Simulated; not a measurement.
# GaAs: band edges, effective masses and transport

How do electrons and holes move in GaAs? Find the band edges, their curvature and the transport coefficients against doping.

Main program and level: unnamed code; DFT LDA, scalar-relativistic, plane waves, PAW.

Experimental background.

For GaAs, zincblende (semi-insulating GaAs(001) reference substrate, 300 K), “Evidence of valence band perturbations in GaAsN/GaAs(001): A combined variable-angle spectroscopic ellipsometry and modulated photoreflectance investigation” (2008, arxiv:0805.2212) gives, by modulated photoreflectance, low-field lineshape fit: band gap (direct gap E0 at Gamma from PR) 1.418 ± 0.005 eV.

**1. The starting structure**

Symmetry: F-43m, No. 216, cubic system. The conventional cell has a = 5.654 Å, b = 5.654 Å, c = 5.654 Å, α = 90.00°, β = 90.00°, γ = 90.00°. Ga has 4 As at 2.45 Å nearest. Nearest to As lie 4 Ga at 2.45 Å. Farther neighbours are not listed.

**2. A first look on a coarse mesh**

A cheap first run: it tells metal from semiconductor and sets the mesh and the occupations of what follows.

input.yaml reads:

```yaml
crystal:
  lattice:
    - [0.0, 2.82685, 2.82685]
    - [2.82685, 0.0, 2.82685]
    - [2.82685, 2.82685, 0.0]
  atoms:
    - { symbol: Ga, position: [0.0, 0.0, 0.0] }
    - { symbol: As, position: [0.75, 0.75, 0.75] }
kpoints:
  mp_grid: { grid: [6, 6, 6] }
hamiltonian:
  xc: lda
scf:
  occupations: { method: gaussian, width: 0.1 }
output:
  forces: true
  stress: true
  eigenvalues: true
```

Run with:

```
$ dft run input.yaml --threads 16 --pin off --max-ram 61440MiB --backend cuda --events-out ev --progress --plain --runs-dir out
```

Numbers of over 12 decimals in the logs are rounded to 6 here.

The log of the run:

```text
Engine: dft, aarch64-unknown-linux-gnu
Pseudopotentials: kind: paw
Pseudopotential: Ga, paw, valence charge 13, recommended cutoff 420 eV (normal), Ga.paw
Pseudopotential: As, paw, valence charge 15, recommended cutoff 420 eV (normal), As.paw
Functional definition: SPW92
  exchange = slater_x
  correlation = pw_c
device memory: the entry about to start is reckoned to put 0.7 GiB on a device that reports 182.5 GiB free
GPU FFT provider: cuFFT
GPU libraries: cuBLAS 13.8.1, cuFFT 12.4.0, cuSOLVER 12.3.2
GPU matrix products: emulated (plane waves: as basis.precision tells), large ones in fixed point in workspaces of 1.00 GiB
Crystal: 2 atoms, lattice volume = 45.179 Å³
Basis set: ecut = 420 eV, 893 PW (Γ)
Bands: 18, of which v1, the nominal top of the filled ones, is band 14 counted from 1 (13 counted from 0)
Symmetry: 24 space group operations
Space group: F-43m (ITA 216), of the structure as read, at distance tolerance 3.6e-5 Å
k-points: 16 of 216 (time reversal used)
Non-local potential: Ga, projectors of the file, l = 0: 2, l = 1: 2, l = 2: 3, l = 3: 1
Non-local potential: As, projectors of the file, l = 0: 2, l = 1: 2, l = 2: 3, l = 3: 1
PAW form: soft (Blöchl's): semilocal exchange-correlation on the pseudo side does not see the compensation charge
PAW frozen core: Ga, regenerated for the run's functional, and the local potential with it (the file was generated under x = pbe(κ = 0.804, μ = 0.219515), c = pbe(β = 0.066725))
PAW frozen core: As, regenerated for the run's functional, and the local potential with it (the file was generated under x = pbe(κ = 0.804, μ = 0.219515), c = pbe(β = 0.066725))
PAW one-centre angular grid: Ga, 590 points (default); XC on 64 Gauss nodes
PAW one-centre angular grid: As, 590 points (default); XC on 64 Gauss nodes
Initial density: superposition of atomic densities (neutral atoms: chi_scale 0, normalization atom), corrected by the library's trained network
Initial wavefunctions: pseudopotential atomic-orbital guess
GPU buffer pool allocated for 19683 grid points (all kernels)
GPU transforms: local potential and band sums: pruned to the plane-wave sphere, on 25×27×27
Functional: x = slater, c = lda
SCF iter   1: F=—  HF=-8481.265121 eV  |F-HF|=—  |Δ(HF+E_count)|=         —  Δρ=4.68e-3  dr2=6.07e-3  ethr=1.77e-3  ⟨swp⟩=5.1  Hψ=1309  notcnv=0
preconditioner: auto → none  [insulator: Δε(μ)=0.256 eV  Ē_g=15.464 eV  σ=0.100 eV  W_gap=0.92  n_scr=14 (ndim 8)  ℏωp=23.4 eV  f_vac=0.086  D(μ)=0.03/eV (n_scr^D=0)  ε∞_Penn≈3.3]
SCF iter   2: F=—  HF=-8481.262647 eV  |F-HF|=—  |Δ(HF+E_count)|=   2.47e-3  Δρ=2.33e-3  dr2=9.23e-4  ethr=2.17e-5  ⟨swp⟩=2.6  Hψ=606  notcnv=0
SCF iter   3: F=—  HF=-8481.262624 eV  |F-HF|=—  |Δ(HF+E_count)|=   2.31e-5  Δρ=6.26e-4  dr2=1.72e-4  ethr=3.30e-6  ⟨swp⟩=2.0  Hψ=427  notcnv=0
SCF iter   4: F=—  HF=-8481.262567 eV  |F-HF|=—  |Δ(HF+E_count)|=   5.65e-5  Δρ=2.33e-4  dr2=1.09e-5  ethr=6.15e-7  ⟨swp⟩=2.0  Hψ=430  notcnv=0
SCF iter   5: F=—  HF=-8481.262608 eV  |F-HF|=—  |Δ(HF+E_count)|=   4.09e-5  Δρ=1.48e-5  dr2=1.08e-7  ethr=3.90e-8  ⟨swp⟩=2.1  Hψ=372  notcnv=0
SCF iter   6: F=-8481.262608 eV  HF=-8481.262608 eV  |F-HF|=3.58e-9  |Δ(HF+E_count)|=   9.22e-9  Δρ=3.41e-6  dr2=2.83e-9  ethr=3.57e-10  ⟨swp⟩=5.0  Hψ=1254  notcnv=0
SCF 1 converged in 6 iterations: F = -8481.262608 eV  dr2 = 2.83e-9
  greatest PAW one-centre occupation: 0.999 electrons in one spin orbital (limit 2), on the As atom at site 1 (counted from 0), in its partial waves of l = 2
SCF converged after 6 iterations
Free energy (F): -8481.262608 eV
Harris-Foulkes:  -8481.262608 eV  (|F-HF|=3.58e-9)
Internal energy: -8481.262483 eV  (E = F + TS)
E sigma→0 (E₀):  -8481.262546 eV
Entropy (-TS):   -0.000125 eV (-0.062 meV/atom)
Fermi energy:    8.036153 eV
--- Per-component energies (eV) ---
  E_band       = -323.586633
  E_kinetic    = 220.254217
  E_local      = -3927.327523  (includes V_loc(G=0)·N_el)
  E_nonlocal   = -238.474663
  E_hartree    = 1973.998664
  E_xc         = -147.866379
  E_vxc        = -138.330422  (∫ρ·V_xc dr)
  E_paw        = -3666.922577  (= ΣΔE_a)
  E_vpaw       = -187.705631  (= ΣTr[D̂ρ^β])
  E_aug_tail   = -0.000146  (compensation charges beyond the density's cutoff)
  E_ewald      = -2698.727786
  E_core_change = 3.803710  (= ΣΔE_core)
  E_smearing   = -0.000125  (= −TS)
  E_closure    = 0.000000  (closes the sum)
  Σ components = -8481.262608   (vs F -8481.262608, Δ=0.00e0)
--- Forces (eV/Å), atoms counted from 1 ---
  atom   1  Ga    -0.00000000     0.00000000    -0.00000000
  atom   2  As     0.00000000    -0.00000000    -0.00000000
  max |Σ_I F_I| component: 1.83e-16 eV/Å
--- Stress (GPa, compression-positive) ---
       -1.918353       0.000000       0.000000
        0.000000      -1.918353       0.000000
       -0.000000       0.000000      -1.918353
  P = ⅓ Tr σ = -1.9184 GPa (-19.184 kbar)
--- Band table (eV; the first three rows and the last of 16) ---
  k-point 0: bands = [... 10 lower, -4.9044, 7.8797, 7.8797, 7.8797, 8.1597, 11.5588, 11.5588, 11.5588]
  k-point 1: bands = [... 10 lower, -4.5851, 5.0947, 7.4968, 7.4968, 9.3597, 12.1060, 12.1060, 12.4479]
  k-point 2: bands = [... 10 lower, -3.7606, 2.4399, 6.9495, 6.9495, 8.9393, 12.5265, 12.5265, 14.9652]
  k-point 15: bands = [... 10 lower, -2.3681, 1.1352, 4.5136, 4.6546, 11.0504, 11.2398, 14.8856, 15.1926]
```

Run time: 2.5 s. Hardware: 1 × NVIDIA GB200 with 16 threads of Arm Neoverse V2, shared host; peak memory 1.1 GiB.

In the SCF lines HF is the Harris–Foulkes energy and dr2 the Hartree energy of the density residual, in eV; the loop may stop once dr2 is under the threshold and the program's other checks hold. Hψ counts applications of the Hamiltonian.

This step gave:

| Property | Result |
| --- | --- |
| free energy | -8481.2626 eV |
| energy at zero smearing | -8481.2625 eV |
| pressure | -1.918 GPa |
| energy per atom | -4240.6313 eV |
| volume per atom | 22.59 Å³ |
| VBM k | 0, 0, 0 |
| CBM k | 0, 0, 0 |
| gap on the ground-state mesh | 0.2800 eV |
| direct gap on the ground-state mesh | 0.2800 eV |

The cell starts stretched (-1.9 GPa), and the mesh shows a gap of 0.28 eV.

**3. Relaxation**

Band edges move by tens of meV for each per cent of volume, so cell and ions are relaxed before anything is read from the bands.

input.yaml, the sections that differ from step 2:

```yaml
kpoints:
  mp_grid: { grid: [12, 12, 12] }
scf:
  occupations: { method: gaussian, width: 0.01 }
relax:
  adjacent_minimum: "off"
  f_tol: 0.005
  max_steps: 80
  cell: { stress_tol: 0.05 }
# crystal, hamiltonian, output: as in step 2
```

The log of the run:

```text
[...]
Crystal: 2 atoms, lattice volume = 45.179 Å³
Basis set: ecut = 420 eV, 893 PW (Γ)
Bands: 18, of which v1, the nominal top of the filled ones, is band 14 counted from 1 (13 counted from 0)
Symmetry: 24 space group operations
[...]
k-points: 72 of 1728 (time reversal used)
[...]
SCF iter   1: F=—  HF=-8481.292873 eV  |F-HF|=—  |Δ(HF+E_count)|=         —  Δρ=5.46e-3  dr2=8.41e-3  ethr=1.77e-3  ⟨swp⟩=6.0  Hψ=6092  notcnv=0
[...]
SCF iter   2: F=—  HF=-8481.290355 eV  |F-HF|=—  |Δ(HF+E_count)|=   2.52e-3  Δρ=2.34e-3  dr2=9.83e-4  ethr=3.00e-5  ⟨swp⟩=2.9  Hψ=3054  notcnv=0
[...]
SCF iter   6: F=-8481.290361 eV  HF=-8481.290361 eV  |F-HF|=3.42e-8  |Δ(HF+E_count)|=   3.64e-8  Δρ=6.57e-6  dr2=1.19e-8  ethr=3.57e-10  ⟨swp⟩=5.1  Hψ=5878  notcnv=0
SCF 1 converged in 6 iterations: F = -8481.290361 eV  dr2 = 1.19e-8
[...]
relax step   1: F+E_penalty+E_count = -8481.29036123 eV  Δ(F+E_penalty+E_count) = +0.000e0 eV  max|allowed force component| = 1.214e-16 eV/Å  Δτ_max = 0.0000 Å  P = -1.876 GPa  Ω = 45.179 Å³  (6 SCF iters, dr2 threshold 1.00e-7 eV, accepted)
[...]
Crystal: 2 atoms, lattice volume = 44.192 Å³
Basis set: ecut = 420 eV, 869 PW (Γ)
[...]
iter 1 solved again at ethr=1.86e-6 eV; its pass at ethr=3.10e-3 eV (dr2=5.20e-4 eV) is discarded
[...]
SCF iter   2: F=—  HF=-8481.297455 eV  |F-HF|=—  |Δ(HF+E_count)|=   1.25e-4  Δρ=4.10e-4  dr2=7.29e-5  ethr=1.85e-6  ⟨swp⟩=2.0  Hψ=1487  notcnv=0
[...]
SCF iter   5: F=-8481.297506 eV  HF=-8481.297506 eV  |F-HF|=5.62e-8  |Δ(HF+E_count)|=   9.38e-9  Δρ=9.54e-6  dr2=2.96e-8  ethr=7.14e-10  ⟨swp⟩=5.0  Hψ=5687  notcnv=0
SCF 2 converged in 5 iterations: F = -8481.297506 eV  dr2 = 2.96e-8
relax step   2: F+E_penalty+E_count = -8481.29750644 eV  Δ(F+E_penalty+E_count) = -7.145e-3 eV  max|allowed force component| = 4.684e-17 eV/Å  Δτ_max = 0.0000 Å  P = -0.352 GPa  Ω = 44.192 Å³  energy of the carried Pulay correction = +1.785e-4 eV  (5 SCF iters, dr2 threshold 2.00e-7 eV, accepted)
[...]
Crystal: 2 atoms, lattice volume = 43.970 Å³
[...]
SCF iter   4: F=-8481.297779 eV  HF=-8481.297779 eV  |F-HF|=8.50e-9  |Δ(HF+E_count)|=   1.53e-7  Δρ=8.34e-6  dr2=1.37e-8  ethr=7.14e-10  ⟨swp⟩=5.0  Hψ=5937  notcnv=0
SCF 3 converged in 4 iterations: F = -8481.297779 eV  dr2 = 1.37e-8
relax step   3: F+E_penalty+E_count = -8481.29777892 eV  Δ(F+E_penalty+E_count) = -2.725e-4 eV  max|allowed force component| = 5.146e-17 eV/Å  Δτ_max = 0.0000 Å  P = +0.018 GPa  Ω = 43.970 Å³  energy of the carried Pulay correction = +2.191e-4 eV  (4 SCF iters, dr2 threshold 2.00e-7 eV, accepted)
[...]
SCF iter   1: F=—  HF=-8481.297480 eV  |F-HF|=—  |Δ(HF+E_count)|=         —  Δρ=2.13e-5  dr2=6.88e-8  ethr=3.06e-7  ⟨swp⟩=2.9  Hψ=9153  notcnv=0
eigensolver tolerance schedule: the retry pair's looser diagonalisation over-reported the residual by 1245.44 of it (diagonalisation noise at 0.14 of the residual, at the tolerance the schedule requests for it); recorded, not acted on — ethr = c·dr2/N_el stays at c = 1.0e-1
[...]
SCF iter   2: F=—  HF=-8481.297563 eV  |F-HF|=—  |Δ(HF+E_count)|=   8.34e-5  Δρ=1.77e-5  dr2=6.57e-8  ethr=2.46e-10  ⟨swp⟩=2.3  Hψ=2358  notcnv=0
[...]
SCF iter   6: F=-8481.297563 eV  HF=-8481.297563 eV  |F-HF|=1.82e-12  |Δ(HF+E_count)|=  5.46e-12  Δρ=6.66e-8  dr2=6.70e-13  ethr=1.00e-12  ⟨swp⟩=5.0  Hψ=5496  notcnv=0
SCF 4 converged in 6 iterations: F = -8481.297563 eV  dr2 = 6.70e-13
relax step   4: F+E_penalty+E_count = -8481.29756294 eV  Δ(F+E_penalty+E_count) = +2.160e-4 eV  max|allowed force component| = 4.337e-17 eV/Å  Δτ_max = 0.0000 Å  P = +0.017 GPa  Ω = 43.970 Å³  stress off target by 1.73e-2 GPa  SCF on the basis re-selected at this cell (its energy is not comparable with the rows above)  (6 SCF iters)
basis re-selected at this cell: Δ(F+E_penalty+E_count) = +2.160e-4 eV, ΔP = -0.001 GPa vs the last step (what re-selecting the basis moved, of the pressure what is left beyond the Pulay correction that the steps carried, after the strain that the cell walked since its last selection, with what the two solves' SCF thresholds leave and, on support functions, any second-order correction that the steps lacked; it is no m [...]
SCF converged after 6 iterations
Free energy (F): -8481.297563 eV
[...]
Internal energy: -8481.297563 eV  (E = F + TS)
E sigma→0 (E₀):  -8481.297563 eV
Fermi energy:    8.486664 eV
[...]
--- Stress (GPa, compression-positive) ---
        0.017285      -0.000000      -0.000000
       -0.000000       0.017285      -0.000000
       -0.000000      -0.000000       0.017285
  P = ⅓ Tr σ = 0.0173 GPa (0.173 kbar)
--- Band table (eV; the first three rows and the last of 72) ---
  k-point 0: bands = [... 10 lower, -4.7379, 8.2423, 8.2423, 8.2423, 8.7308, 11.9378, 11.9378, 11.9378]
  k-point 1: bands = [... 10 lower, -4.6528, 6.9893, 8.1229, 8.1229, 9.5894, 12.0918, 12.1129, 12.1129]
  k-point 2: bands = [... 10 lower, -4.4053, 5.4536, 7.8440, 7.8440, 9.8389, 12.5023, 12.5023, 12.9032]
  k-point 71: bands = [... 10 lower, -2.0625, 1.4400, 4.5583, 4.7491, 12.8959, 12.9051, 13.6316, 14.2113]
--- Relaxed structure (3 steps of the walk, 3 accepted, 1 SCFs on fresh bases) ---
  F+E_penalty+E_count = -8481.29756294 eV   max|allowed force component| = 4.337e-17 eV/Å   (the final SCF, on the basis selected at the relaxed cell)
  cell:  # Å, volume = 43.9700 Å³
    - [0, 2.801402, 2.801402]
    - [2.801402, 0, 2.801402]
    - [2.801402, 2.801402, 0]
  atoms:
    - { symbol: Ga, position: [0, 0, 0] }
    - { symbol: As, position: [0.750000, 0.750000, 0.750000] }
```

Elapsed: 3.1 s, on 1 × NVIDIA GB200 with 16 threads; peak memory 1 GiB; 6.2 s of CPU time.

The steps of the relaxation:

```tsv
step	energy less that of the first step (eV)	largest force component (eV/Å)	pressure (GPa)	volume (Å³)
1	0.0000	0.0000	-1.88	45.18
2	-0.0071	0.0000	-0.35	44.19
3	-0.0074	0.0000	0.02	43.97
4*	-0.0072	0.0000	0.02	43.97
```

Relaxation steps marked * repeat the geometry before them on a plane-wave basis chosen anew for their cell, so energy and pressure can jump there.

Forces are held to the 24 operations that the run works with; a distortion that breaks them can't arise in this run.

```tsv
conventional cell, symmetrised	before	after	change
a (Å)	5.654	5.603	-0.9 %
b (Å)	5.654	5.603	-0.9 %
c (Å)	5.654	5.603	-0.9 %
volume (Å³/atom)	22.59	21.98	-2.7 %
```

Final coordinates:

```xyz
2
Lattice="0.0000 2.8014 2.8014 2.8014 0.0000 2.8014 2.8014 2.8014 0.0000" Properties=species:S:1:pos:R:3 pbc="T T T"
Ga    0.0000    0.0000    0.0000
As    4.2021    4.2021    4.2021
```

Numbers from this step:

* free energy: -8481.2976 eV
* pressure: 0.01729 GPa
* energy per atom: -4240.6488 eV
* volume per atom: 21.98 Å³
* gap on the ground-state mesh: 0.4886 eV
* direct gap on the ground-state mesh: 0.4886 eV

The relaxation ends with a pressure of 0.02 GPa.

**4. Tight relaxation**

The runs that follow take small differences, which need a base closer to rest than an ordinary relaxation gives.

input.yaml, the sections that differ from step 3:

```yaml
crystal:
  lattice:
    - [0.0, 2.8014017753, 2.8014017753]
    - [2.8014017753, 0.0, 2.8014017753]
    - [2.8014017753, 2.8014017753, 0.0]
  atoms:
    - { symbol: Ga, position: [0.0, 0.0, 0.0] }
    - { symbol: As, position: [0.75, 0.75, 0.75] }
scf:
  occupations: { method: fixed }
relax:
  adjacent_minimum: "off"
  f_tol: 0.001
  max_steps: 60
  cell: { stress_tol: 0.01 }
# kpoints, hamiltonian, output: as in step 3
```

The log of the run:

```text
[...]
GPU FFT provider: cuFFT
GPU libraries: cuBLAS 13.8.1, cuFFT 12.4.0, cuSOLVER 12.3.2
[...]
Crystal: 2 atoms, lattice volume = 43.970 Å³
Basis set: ecut = 420 eV, 869 PW (Γ)
Bands: 18, of which v1, the nominal top of the filled ones, is band 14 counted from 1 (13 counted from 0)
Symmetry: 24 space group operations
[...]
k-point 71: bands = [... 10 lower, -2.0646, 1.4382, 4.5566, 4.7474, 12.8932, 12.9016, 13.6284, 14.2086]
--- Relaxed structure (2 steps of the walk, 2 accepted, 1 SCFs on fresh bases) ---
[...]
cell:  # Å, volume = 43.9782 Å³
    - [0, 2.801576, 2.801576]
    - [2.801576, 0, 2.801576]
    - [2.801576, 2.801576, 0]
  atoms:
    - { symbol: Ga, position: [0, 0, 0] }
    - { symbol: As, position: [0.750000, 0.750000, 0.750000] }
[key lines of the parts left out:]
SCF converged after 5 iterations
Free energy (F): -8481.297562 eV
Fermi energy:    8.239658 eV
P = ⅓ Tr σ = 0.0035 GPa (0.035 kbar)
```

The job ended after 2.8 s (1 × NVIDIA GB200 with 16 threads; peak memory 1 GiB).

Little changed from the start: no atom moved by 0.005 Å and no cell edge by 0.1 %.

Numbers from this step:

- pressure: 0.003512 GPa
- volume per atom: 21.99 Å³
- gap on the ground-state mesh: 0.4872 eV
- direct gap on the ground-state mesh: 0.4872 eV

(Part 1 of 3 ends here.)

[Launcher and loader lines and one remark on files are left out of these logs.]

[Logs are printed without paths, hosts, clocks, repeated set-up lines and the standing remarks that a program may print on its own settings, such as how far it seeks lower states.]

[Hosts, paths, dates, database ids (printed as entryN), source tags and the programs' standing remarks are cut or masked in the printed files.]
